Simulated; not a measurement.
ZrSiS (P4/nmm): the Drude term of Re ε in the infrared

Re ε of ZrSiS (P4/nmm) along x at low photon energies is read from one computed spectrum; the carriers' damping was typed as γ = 0.05 eV. x, y and z are the Cartesian axes of the input cell.

It takes space group P4/nmm (No. 129, tetragonal). The conventional cell has a = 3.544 Å, b = 3.544 Å, c = 8.055 Å, α = 90.00°, β = 90.00°, γ = 90.00°. Around Zr on site c lie 5 S at 2.65 to 2.82 Å and 4 Si at 2.82 Å. Around S on site c lie 5 Zr at 2.65 to 2.82 Å. Si on site a is surrounded by 4 Si at 2.51 Å and 4 Zr at 2.82 Å.

Method: PBEsol, independent particles, k-mesh 10×10×4 with interpolation inside its cells, Gaussian parameter 0.1 eV.

Launch of the response step: `dft run input.yaml --threads 4 --pin off --max-ram 8192MiB --backend cpu --events-out ev --progress --plain --runs-dir out`. The run took 1.8 min, on 4 threads of Arm Neoverse V1, on a shared host.

| photon energy E (eV) | wavelength (µm) | Re ε |
| --- | --- | --- |
| 0.25 | 4.96 | -172.9 |
| 0.30 | 4.13 | -150.6 |
| 0.35 | 3.54 | -141.9 |
| 0.40 | 3.10 | -130.6 |
| 0.50 | 2.48 | ? |
| 0.60 | 2.07 | -52.9 |
| 0.70 | 1.77 | -30.4 |

A Drude term over a constant background gives Re ε = ε_b − ωp²/(E² + γ²), linear in 1/(E² + γ²).

Working, on the rows shown:

| x = 1/(E² + γ²) (eV⁻²) | y = Re ε |
| --- | --- |
| 15.3846 | -172.9 |
| 10.8108 | -150.6 |
| 8 | -141.9 |
| 6.15385 | -130.6 |
| 2.75862 | -52.9 |
| 2.03046 | -30.4 |

Means: x̄ = 7.5231, ȳ = -113.22. Σ(x − x̄)(y − ȳ) = -1324, Σ(x − x̄)² = 127.6. Slope = -1324 / 127.6 = -10.38; intercept = ȳ − slope · x̄ = -35.132. The line misses the rows shown by at most 32.

Problem. Predict the last column of the withheld row from the fit.

Solution. At x = 3.9604 the line gives y = -76.238. The run gave -89.1, so the interpolation is off by 13, 9 % of the range in the table. The law describes these rows poorly: it misses even the rows shown by over a tenth of the range.

Refitted with all rows, the slope is -10.1 and the intercept -38.959. These give ωp = √(−slope) = 3.18 eV, against 3.55 eV from the program's Fermi-surface sum, and an intercept of -39.0. Taking the program's Drude term off the rows leaves 21 at the lowest energy and -5 at the highest, so the background isn't constant: interband transitions lie in or near the window, and neither fitted number can be trusted. The values come from a sum over the points of one k-mesh and carry its error, which is largest for Fermi-surface quantities. Spin-orbit coupling is left out.
